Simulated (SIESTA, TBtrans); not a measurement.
# Green-function transport: point contact of two Pt(111) tips, apexes (Pt and Pt) 2.66 Å apart as built, 3 x 3 cell, first of a series, part 3 of 4

The experiment to be met: the conductance histogram of clean platinum break junctions at 4.2 K has a large peak at 1.4 to 1.8 G0, from contacts of one atom (Measurement of the conductance of a hydrogen molecule (2002), arXiv cond-mat/0208407). Aim: the trend of the conductance over a series that starts from point contact of two Pt(111) tips, apexes (Pt and Pt) 2.66 Å apart as built, 3 x 3 cell. The current runs along the third cell vector; the first and last atoms are layers of the leads.

SIESTA 5.4.2 and TBtrans 5.4.2; LDA, numerical atomic orbitals (SZP), PseudoDojo norm-conserving files converted to PSML; Green functions with half-infinite leads (the session's first sound run).

So far, conductance (G₀): step 4 (transmission at zero bias, case apex distance 2.66 Å) 1.88; step 6 (another cell, case apex distance 2.81 Å) 2.09. Also open channels of the lead: step 4 16.2.

**8. T(E) at 0 V, case apex distance 3.21 Å**

This step: LDA, numerical atomic orbitals (SZP), PseudoDojo norm-conserving files converted to PSML; Hamiltonian of the periodic cell between leads' self-energies (TBtrans 5.4.2).

The input, TBT.fdf:

```
TS.Voltage 0 eV
TBT.HS DEV.TSHS
%block TBT.k
  4 0 0 0.0
  0 4 0 0.0
  0 0 1 0.0
%endblock TBT.k
%block TBT.Contour.line
  from -1.02 eV to 1.02 eV
  delta 0.04 eV
  method mid-rule
%endblock TBT.Contour.line
TBT.T.Bulk true
TBT.DOS.Gf true
TBT.T.Eig 3
TBT.Elecs.Eta 0.0001 eV
%include DEV.fdf
```

On the command line:

```console
$ OMP_NUM_THREADS=1 mpirun -n 4 tbtrans TBT.fdf > s2.tbt0.out
```

The program printed:

```text
[set-up: chosen lines alone; mixer, timer, moment and ruler lines and repeats of a warning are left out throughout]
                           *  WELCOME TO TBtrans  *
reinit: Reading from file TBT.fdf
reinit: System Label: DEV
tbt: Number of transport k-points = 10
tbt: Electronic temperature (reference)             =  300.0000 K
tbt: No applied bias
tbt:           >> Electrodes <<
tbt: >> Left
tbt:   Chemical shift                               =    0.000000 eV
tbt:   Electronic temperature                       =  300.000000 K
[...]
tbt:   Electronic temperature                       =  300.000000 K
tbt:   Electrode self-energy imaginary Eta          =  0.1000E-03 eV
ts:              >> TBtrans contour <<
 Left principal cell is perfect!
 Right principal cell is perfect!
Region (17): [A]-device
  [ 28 -- 44 ]
  [ 1 -- 27 ]
  [ 28 -- 31 ]
  [ 45 -- 71 ]
  [ 33 -- 44 ]
Region (3): [TRI] device region
tbt: [memory] sum of electrode and sparse: 31.187 MB
tbt: Estimated file size of DEV.TBT.nc: 1.818 MB
[...]
Currents (ensure entire Fermi function window):
Left -> Right, V [V] / I [A]:  0.00000     V /  0.00000     A
Left -> Right, V [V] / P [W]:  0.00000     V /  0.00000     W
```

Wall time 10 min (4 MPI ranks of Arm Neoverse V1, shared host); peak memory 0.42 GiB.

One spin. Table of transmission by energy, zero at the Fermi level:

| energy (eV) | transmission |
| --- | --- |
| -1.000 | 0.809 |
| -0.960 | 1.03 |
| -0.880 | 1.17 |
| -0.840 | 1.10 |
| -0.800 | 0.999 |
| -0.720 | 1.16 |
| -0.680 | 1.60 |
| -0.640 | 2.09 |
| -0.560 | 1.53 |
| -0.520 | 1.22 |
| -0.440 | 1.14 |
| -0.400 | 1.12 |
| -0.360 | 1.14 |
| -0.280 | 1.49 |
| -0.240 | 1.69 |
| -0.200 | 1.84 |
| -0.120 | 2.17 |
| -0.080 | 2.48 |
| -0.040 | 2.51 |
| 0.000 | 2.29 |
| 0.040 | 2.34 |
| 0.080 | 1.97 |
| 0.120 | 1.46 |
| 0.200 | 1.14 |
| 0.240 | 1.06 |
| 0.280 | 1.01 |
| 0.360 | 0.944 |
| 0.400 | 0.933 |
| 0.440 | 0.911 |
| 0.520 | 0.886 |
| 0.560 | 0.891 |
| 0.640 | 0.907 |
| 0.680 | 0.915 |
| 0.720 | 0.913 |
| 0.800 | 0.910 |
| 0.840 | 0.911 |
| 0.880 | 0.913 |
| 0.960 | 0.922 |
| 1.000 | 0.928 |

The conductance is 2.32 G0, 23 % over that of the case apex distance 2.66 Å. The largest eigenchannels at the Fermi level pass 0.99, 0.76 and 0.53 (means over the transverse mesh).

**9. The junction at zero bias, case apex distance 3.71 Å**

This step: LDA, numerical atomic orbitals (SZP), PseudoDojo norm-conserving files converted to PSML; periodic run of the junction (SIESTA 5.4.2).

Changed here: apex distance 3.71 Å.

The input, DEV.fdf:

```
SystemLabel DEV
NumberOfAtoms 71
NumberOfSpecies 1
%block ChemicalSpeciesLabel
  1 78 Pt
%endblock ChemicalSpeciesLabel
LatticeConstant 1.0 Ang
%block LatticeVectors
  8.421642 0.000000 0.000000
  4.210821 7.293356 0.000000
  0.000000 0.000000 26.401598
%endblock LatticeVectors
AtomicCoordinatesFormat Ang
%block AtomicCoordinatesAndAtomicSpecies
  0.000000 0.000000 1.146040 1
  1.403607 2.431119 1.146040 1
  2.807214 4.862237 1.146040 1
  2.807214 0.000000 1.146040 1
  4.210821 2.431119 1.146040 1
  5.614428 4.862237 1.146040 1
  5.614428 0.000000 1.146040 1
  7.018035 2.431119 1.146040 1
  8.421642 4.862237 1.146040 1
  1.403607 0.810373 3.438121 1
  2.807214 3.241491 3.438121 1
  4.210821 5.672610 3.438121 1
  4.210821 0.810373 3.438121 1
  5.614428 3.241491 3.438121 1
  7.018035 5.672610 3.438121 1
  7.018035 0.810373 3.438121 1
  8.421642 3.241491 3.438121 1
  9.825249 5.672610 3.438121 1
  2.807214 1.620746 5.730201 1
  4.210821 4.051864 5.730201 1
  5.614428 6.482983 5.730201 1
  5.614428 1.620746 5.730201 1
  7.018035 4.051864 5.730201 1
  8.421642 6.482983 5.730201 1
  8.421642 1.620746 5.730201 1
  9.825249 4.051864 5.730201 1
  11.228856 6.482983 5.730201 1
  4.210821 2.431119 8.022282 1
  5.614428 4.862237 8.022282 1
  7.018035 2.431119 8.022282 1
  5.614428 3.241491 10.199759 1
  5.614428 3.241491 13.909759 1
  4.210821 2.431119 16.087235 1
  5.614428 4.862237 16.087235 1
  7.018035 2.431119 16.087235 1
  2.807214 1.620746 18.379316 1
  4.210821 4.051864 18.379316 1
  5.614428 6.482983 18.379316 1
  5.614428 1.620746 18.379316 1
  7.018035 4.051864 18.379316 1
  8.421642 6.482983 18.379316 1
  8.421642 1.620746 18.379316 1
  9.825249 4.051864 18.379316 1
  11.228856 6.482983 18.379316 1
  0.000000 0.000000 20.671396 1
  1.403607 2.431119 20.671396 1
  2.807214 4.862237 20.671396 1
  2.807214 0.000000 20.671396 1
  4.210821 2.431119 20.671396 1
  5.614428 4.862237 20.671396 1
  5.614428 0.000000 20.671396 1
  7.018035 2.431119 20.671396 1
  8.421642 4.862237 20.671396 1
  1.403607 0.810373 22.963477 1
  2.807214 3.241491 22.963477 1
  4.210821 5.672610 22.963477 1
  4.210821 0.810373 22.963477 1
  5.614428 3.241491 22.963477 1
  7.018035 5.672610 22.963477 1
  7.018035 0.810373 22.963477 1
  8.421642 3.241491 22.963477 1
  9.825249 5.672610 22.963477 1
  2.807214 1.620746 25.255557 1
  4.210821 4.051864 25.255557 1
  5.614428 6.482983 25.255557 1
  5.614428 1.620746 25.255557 1
  7.018035 4.051864 25.255557 1
  8.421642 6.482983 25.255557 1
  8.421642 1.620746 25.255557 1
  9.825249 4.051864 25.255557 1
  11.228856 6.482983 25.255557 1
%endblock AtomicCoordinatesAndAtomicSpecies
XC.Functional LDA
XC.Authors PW92
PAO.BasisSize SZP
PAO.EnergyShift 0.01 Ry
PAO.SplitNorm 0.15
Mesh.Cutoff 300 Ry
ElectronicTemperature 300 K
Spin non-polarized
MaxSCFIterations 200
SCF.MustConverge true
SCF.DM.Tolerance 0.0001
SCF.H.Tolerance 0.001 eV
SCF.Mixer.Method Pulay
SCF.Mixer.Weight 0.05
SCF.Mixer.History 10
WriteMullikenPop 1
%block kgrid.MonkhorstPack
  4 0 0 0.0
  0 4 0 0.0
  0 0 2 0.0
%endblock kgrid.MonkhorstPack
%block TS.Elecs
  Left
  Right
%endblock TS.Elecs
%block TS.Elec.Left
  HS ELEC.TSHS
  chemical-potential Left
  semi-inf-direction -A3
  electrode-position 1
  bulk false
  Eta 0.0001 eV
  Out-of-core true
  tbt.Out-of-core false
%endblock TS.Elec.Left
%block TS.Elec.Right
  HS ELEC.TSHS
  chemical-potential Right
  semi-inf-direction +A3
  electrode-position end -1
  bulk false
  Eta 0.0001 eV
  Out-of-core true
  tbt.Out-of-core false
%endblock TS.Elec.Right
%block TS.ChemPots
  Left
  Right
%endblock TS.ChemPots
%block TS.ChemPot.Left
  mu V/2
  contour.eq
    begin
      C-Left
      T-Left
    end
%endblock TS.ChemPot.Left
%block TS.Contour.C-Left
  part circle
  from -120.0 eV + V/2 to -10 kT + V/2
  points 40
  method g-legendre
%endblock TS.Contour.C-Left
%block TS.Contour.T-Left
  part tail
  from prev to inf
  points 10
  method g-fermi
%endblock TS.Contour.T-Left
%block TS.ChemPot.Right
  mu -V/2
  contour.eq
    begin
      C-Right
      T-Right
    end
%endblock TS.ChemPot.Right
%block TS.Contour.C-Right
  part circle
  from -120.0 eV - V/2 to -10 kT - V/2
  points 40
  method g-legendre
%endblock TS.Contour.C-Right
%block TS.Contour.T-Right
  part tail
  from prev to inf
  points 10
  method g-fermi
%endblock TS.Contour.T-Right
TS.Elecs.Neglect.Principal true
TS.Contours.Eq.Pole 2.5 eV
%block TS.Contours.nEq
  neq
%endblock TS.Contours.nEq
%block TS.Contour.nEq.neq
  part line
  from -|V|/2 - 5 kT to |V|/2 + 5 kT
  delta 0.02 eV
  method mid-rule
%endblock TS.Contour.nEq.neq
SaveElectrostaticPotential true
DM.UseSaveDM true
SolutionMethod diagon
TS.HS.Save true
```

On the command line:

```console
$ OMP_NUM_THREADS=1 mpirun -n 4 siesta DEV.fdf > s3.scf0.out
```

The program printed:

```text
[...]
initatomlists: Number of atoms, orbitals, and projectors:     71   923  2272
siesta: k-grid: Number of k-points = 23
Attempting to read DM from file... Failed...
InitMesh: MESH = 80 x 80 x 288 = 1843200
[...]
iscf     Eharris(eV)        E_KS(eV)     FreeEng(eV)     dDmax    Ef(eV) dHmax(eV)
[...]
scf:   31  -252357.071430  -252357.071504  -252357.456421  0.000138 -3.320349  0.003910
   scf:   32  -252357.071527  -252357.071516  -252357.456422  0.000030 -3.320375  0.002580
   scf:   33  -252357.071553  -252357.071534  -252357.456423  0.000052 -3.320391  0.001509
   scf:   34  -252357.071491  -252357.071513  -252357.456424  0.000045 -3.320348  0.000621
[...]
SCF Convergence by DM+H criterion
max |DM_out - DM_in|         :     0.0000448976
max |H_out - H_in|      (eV) :     0.0006206758
SCF cycle converged after 34 iterations
siesta:         Total = -252357.071513
siesta:         Fermi =      -3.320348
dhscf: Vacuum level (max, mean) =    1.824722    1.433241 eV
Job completed
```

Elapsed: 17 min, on 4 MPI ranks; peak memory 1.4 GiB.

The largest force on an atom between the electrode layers is 3.2 eV/Å, so this geometry lies far from its minimum at this level.

**10. Transmission at zero bias, case apex distance 3.71 Å**

This step: LDA, numerical atomic orbitals (SZP), PseudoDojo norm-conserving files converted to PSML; Hamiltonian of the periodic cell between leads' self-energies (TBtrans 5.4.2).

TBT.fdf is that of step 8.

On the command line:

```console
$ OMP_NUM_THREADS=1 mpirun -n 4 tbtrans TBT.fdf > s3.tbt0.out
```

The program printed:

```text
[set-up: chosen lines alone; mixer, timer, moment and ruler lines and repeats of a warning are left out throughout]
                           *  WELCOME TO TBtrans  *
reinit: Reading from file TBT.fdf
reinit: System Label: DEV
tbt: Number of transport k-points = 10
tbt: Electronic temperature (reference)             =  300.0000 K
tbt: No applied bias
tbt:           >> Electrodes <<
tbt: >> Left
tbt:   Chemical shift                               =    0.000000 eV
tbt:   Electronic temperature                       =  300.000000 K
[...]
tbt:   Electronic temperature                       =  300.000000 K
tbt:   Electrode self-energy imaginary Eta          =  0.1000E-03 eV
ts:              >> TBtrans contour <<
 Left principal cell is perfect!
 Right principal cell is perfect!
Region (17): [A]-device
  [ 28 -- 44 ]
  [ 1 -- 27 ]
  [ 28 -- 31 ]
  [ 45 -- 71 ]
  [ 33 -- 44 ]
Region (3): [TRI] device region
tbt: [memory] sum of electrode and sparse: 31.167 MB
tbt: Estimated file size of DEV.TBT.nc: 1.818 MB
[...]
Currents (ensure entire Fermi function window):
Left -> Right, V [V] / I [A]:  0.00000     V /  0.00000     A
Left -> Right, V [V] / P [W]:  0.00000     V /  0.00000     W
```

Run time: 11 min. Hardware: 4 MPI ranks; peak memory 0.42 GiB.

One spin. Table of transmission by energy, zero at the Fermi level:

| energy (eV) | transmission |
| --- | --- |
| -1.000 | 0.802 |
| -0.960 | 0.783 |
| -0.880 | 0.620 |
| -0.840 | 0.492 |
| -0.800 | 0.399 |
| -0.720 | 0.459 |
| -0.680 | 0.580 |
| -0.640 | 0.709 |
| -0.600 | 0.740 |
| -0.560 | 0.715 |
| -0.520 | 0.622 |
| -0.440 | 0.540 |
| -0.400 | 0.494 |
| -0.360 | 0.493 |
| -0.280 | 0.589 |
| -0.240 | 0.689 |
| -0.200 | 0.734 |
| -0.120 | 0.806 |
| -0.080 | 1.10 |
| -0.040 | 1.53 |
| 0.000 | 1.70 |
| 0.040 | 1.54 |
| 0.080 | 1.10 |
| 0.120 | 0.891 |
| 0.200 | 0.842 |
| 0.240 | 0.809 |
| 0.280 | 0.751 |
| 0.360 | 0.667 |
| 0.400 | 0.654 |
| 0.440 | 0.640 |
| 0.520 | 0.616 |
| 0.560 | 0.630 |
| 0.640 | 0.662 |
| 0.680 | 0.675 |
| 0.720 | 0.677 |
| 0.800 | 0.680 |
| 0.840 | 0.683 |
| 0.880 | 0.688 |
| 0.960 | 0.704 |
| 1.000 | 0.714 |

The conductance is 1.49 G0, 21 % under that of the case apex distance 2.66 Å. That is a thermal mean; T at the Fermi level itself gives 1.70 G0, and T(E) is not smooth near it. The largest eigenchannels at the Fermi level pass 0.79, 0.55 and 0.36 (means over the transverse mesh).

**11. The junction at zero bias, case apex distance 4.31 Å**

This step: LDA, numerical atomic orbitals (SZP), PseudoDojo norm-conserving files converted to PSML; periodic run of the junction (SIESTA 5.4.2).

Changed here: apex distance 4.31 Å.

Edit DEV.fdf of step 9 so:

```diff
@@ -10,3 +10,3 @@
   4.210821 7.293356 0.000000
-  0.000000 0.000000 26.401598
+  0.000000 0.000000 27.001598
 %endblock LatticeVectors
@@ -45,42 +45,42 @@
   5.614428 3.241491 10.199759 1
-  5.614428 3.241491 13.909759 1
-  4.210821 2.431119 16.087235 1
-  5.614428 4.862237 16.087235 1
-  7.018035 2.431119 16.087235 1
-  2.807214 1.620746 18.379316 1
-  4.210821 4.051864 18.379316 1
-  5.614428 6.482983 18.379316 1
-  5.614428 1.620746 18.379316 1
-  7.018035 4.051864 18.379316 1
-  8.421642 6.482983 18.379316 1
-  8.421642 1.620746 18.379316 1
-  9.825249 4.051864 18.379316 1
-  11.228856 6.482983 18.379316 1
-  0.000000 0.000000 20.671396 1
-  1.403607 2.431119 20.671396 1
-  2.807214 4.862237 20.671396 1
-  2.807214 0.000000 20.671396 1
-  4.210821 2.431119 20.671396 1
-  5.614428 4.862237 20.671396 1
-  5.614428 0.000000 20.671396 1
-  7.018035 2.431119 20.671396 1
-  8.421642 4.862237 20.671396 1
-  1.403607 0.810373 22.963477 1
-  2.807214 3.241491 22.963477 1
-  4.210821 5.672610 22.963477 1
-  4.210821 0.810373 22.963477 1
-  5.614428 3.241491 22.963477 1
-  7.018035 5.672610 22.963477 1
-  7.018035 0.810373 22.963477 1
-  8.421642 3.241491 22.963477 1
-  9.825249 5.672610 22.963477 1
-  2.807214 1.620746 25.255557 1
-  4.210821 4.051864 25.255557 1
-  5.614428 6.482983 25.255557 1
-  5.614428 1.620746 25.255557 1
-  7.018035 4.051864 25.255557 1
-  8.421642 6.482983 25.255557 1
-  8.421642 1.620746 25.255557 1
-  9.825249 4.051864 25.255557 1
-  11.228856 6.482983 25.255557 1
+  5.614428 3.241491 14.509759 1
+  4.210821 2.431119 16.687235 1
+  5.614428 4.862237 16.687235 1
+  7.018035 2.431119 16.687235 1
+  2.807214 1.620746 18.979316 1
+  4.210821 4.051864 18.979316 1
+  5.614428 6.482983 18.979316 1
+  5.614428 1.620746 18.979316 1
+  7.018035 4.051864 18.979316 1
+  8.421642 6.482983 18.979316 1
+  8.421642 1.620746 18.979316 1
+  9.825249 4.051864 18.979316 1
+  11.228856 6.482983 18.979316 1
+  0.000000 0.000000 21.271396 1
+  1.403607 2.431119 21.271396 1
+  2.807214 4.862237 21.271396 1
+  2.807214 0.000000 21.271396 1
+  4.210821 2.431119 21.271396 1
+  5.614428 4.862237 21.271396 1
+  5.614428 0.000000 21.271396 1
+  7.018035 2.431119 21.271396 1
+  8.421642 4.862237 21.271396 1
+  1.403607 0.810373 23.563477 1
+  2.807214 3.241491 23.563477 1
+  4.210821 5.672610 23.563477 1
+  4.210821 0.810373 23.563477 1
+  5.614428 3.241491 23.563477 1
+  7.018035 5.672610 23.563477 1
+  7.018035 0.810373 23.563477 1
+  8.421642 3.241491 23.563477 1
+  9.825249 5.672610 23.563477 1
+  2.807214 1.620746 25.855557 1
+  4.210821 4.051864 25.855557 1
+  5.614428 6.482983 25.855557 1
+  5.614428 1.620746 25.855557 1
+  7.018035 4.051864 25.855557 1
+  8.421642 6.482983 25.855557 1
+  8.421642 1.620746 25.855557 1
+  9.825249 4.051864 25.855557 1
+  11.228856 6.482983 25.855557 1
 %endblock AtomicCoordinatesAndAtomicSpecies
```

On the command line:

```console
$ OMP_NUM_THREADS=1 mpirun -n 4 siesta DEV.fdf > s4.scf0.out
```

The program printed:

```text
[...]
initatomlists: Number of atoms, orbitals, and projectors:     71   923  2272
siesta: k-grid: Number of k-points = 23
Attempting to read DM from file... Failed...
InitMesh: MESH = 80 x 80 x 288 = 1843200
[...]
iscf     Eharris(eV)        E_KS(eV)     FreeEng(eV)     dDmax    Ef(eV) dHmax(eV)
[...]
scf:   29  -252356.634888  -252356.634884  -252357.024335  0.000064 -3.305170  0.007397
   scf:   30  -252356.634838  -252356.634864  -252357.024347  0.000072 -3.305591  0.003983
   scf:   31  -252356.634928  -252356.634898  -252357.024348  0.000087 -3.305892  0.003978
   scf:   32  -252356.634878  -252356.634889  -252357.024349  0.000024 -3.305891  0.000965
[...]
SCF Convergence by DM+H criterion
max |DM_out - DM_in|         :     0.0000236969
max |H_out - H_in|      (eV) :     0.0009650362
SCF cycle converged after 32 iterations
siesta:         Total = -252356.634889
siesta:         Fermi =      -3.305891
dhscf: Vacuum level (max, mean) =    1.789700    1.264601 eV
Job completed
```

Wall time 17 min (4 MPI ranks); peak memory 1.4 GiB.

The largest force on an atom between the electrode layers is 3.9 eV/Å, so this geometry lies far from its minimum at this level.

**12. T(E) at 0 V, case apex distance 4.31 Å**

This step: LDA, numerical atomic orbitals (SZP), PseudoDojo norm-conserving files converted to PSML; Hamiltonian of the periodic cell between leads' self-energies (TBtrans 5.4.2).

TBT.fdf is that of step 10.

On the command line:

```console
$ OMP_NUM_THREADS=1 mpirun -n 4 tbtrans TBT.fdf > s4.tbt0.out
```

The program printed:

```text
[set-up: chosen lines alone; mixer, timer, moment and ruler lines and repeats of a warning are left out throughout]
                           *  WELCOME TO TBtrans  *
reinit: Reading from file TBT.fdf
reinit: System Label: DEV
tbt: Number of transport k-points = 10
tbt: Electronic temperature (reference)             =  300.0000 K
tbt: No applied bias
tbt:           >> Electrodes <<
tbt: >> Left
tbt:   Chemical shift                               =    0.000000 eV
tbt:   Electronic temperature                       =  300.000000 K
[...]
tbt:   Electronic temperature                       =  300.000000 K
tbt:   Electrode self-energy imaginary Eta          =  0.1000E-03 eV
ts:              >> TBtrans contour <<
 Left principal cell is perfect!
 Right principal cell is perfect!
Region (17): [A]-device
  [ 28 -- 44 ]
  [ 1 -- 27 ]
  [ 28 -- 31 ]
  [ 45 -- 71 ]
  [ 33 -- 44 ]
Region (3): [TRI] device region
tbt: [memory] sum of electrode and sparse: 31.164 MB
tbt: Estimated file size of DEV.TBT.nc: 1.818 MB
[...]
Currents (ensure entire Fermi function window):
Left -> Right, V [V] / I [A]:  0.00000     V /  0.00000     A
Left -> Right, V [V] / P [W]:  0.00000     V /  0.00000     W
```

It took 10 min on 4 MPI ranks; peak memory 0.42 GiB.

One spin. The transmission by energy, zero at the Fermi level:

| energy (eV) | transmission |
| --- | --- |
| -1.000 | 0.234 |
| -0.920 | 0.167 |
| -0.800 | 0.107 |
| -0.720 | 0.124 |
| -0.600 | 0.195 |
| -0.560 | 0.226 |
| -0.520 | 0.213 |
| -0.440 | 0.174 |
| -0.320 | 0.152 |
| -0.240 | 0.201 |
| -0.160 | 0.189 |
| -0.040 | 0.390 |
| 0.000 | 0.454 |
| 0.040 | 0.506 |
| 0.160 | 0.445 |
| 0.240 | 0.395 |
| 0.320 | 0.320 |
| 0.440 | 0.290 |
| 0.520 | 0.279 |
| 0.600 | 0.292 |
| 0.720 | 0.330 |
| 0.800 | 0.334 |
| 0.920 | 0.348 |
| 1.000 | 0.364 |

The conductance is 0.430 G0, 0.23 times that of the case apex distance 2.66 Å. The largest eigenchannels at the Fermi level pass 0.35, 0.061 and 0.038 (means over the transverse mesh).

(Continued in part 4 of 4.)

[Logs are printed without paths, hosts, clocks, repeated set-up lines and the standing remarks that a program may print on its own settings, such as how far it seeks lower states.]

[Hosts, paths, dates, database ids (printed as entryN), source tags and the programs' standing remarks are cut or masked in the printed files.]

[The hand estimate by Mott's formula is printed only where it lies within 25 % of the full integral.]
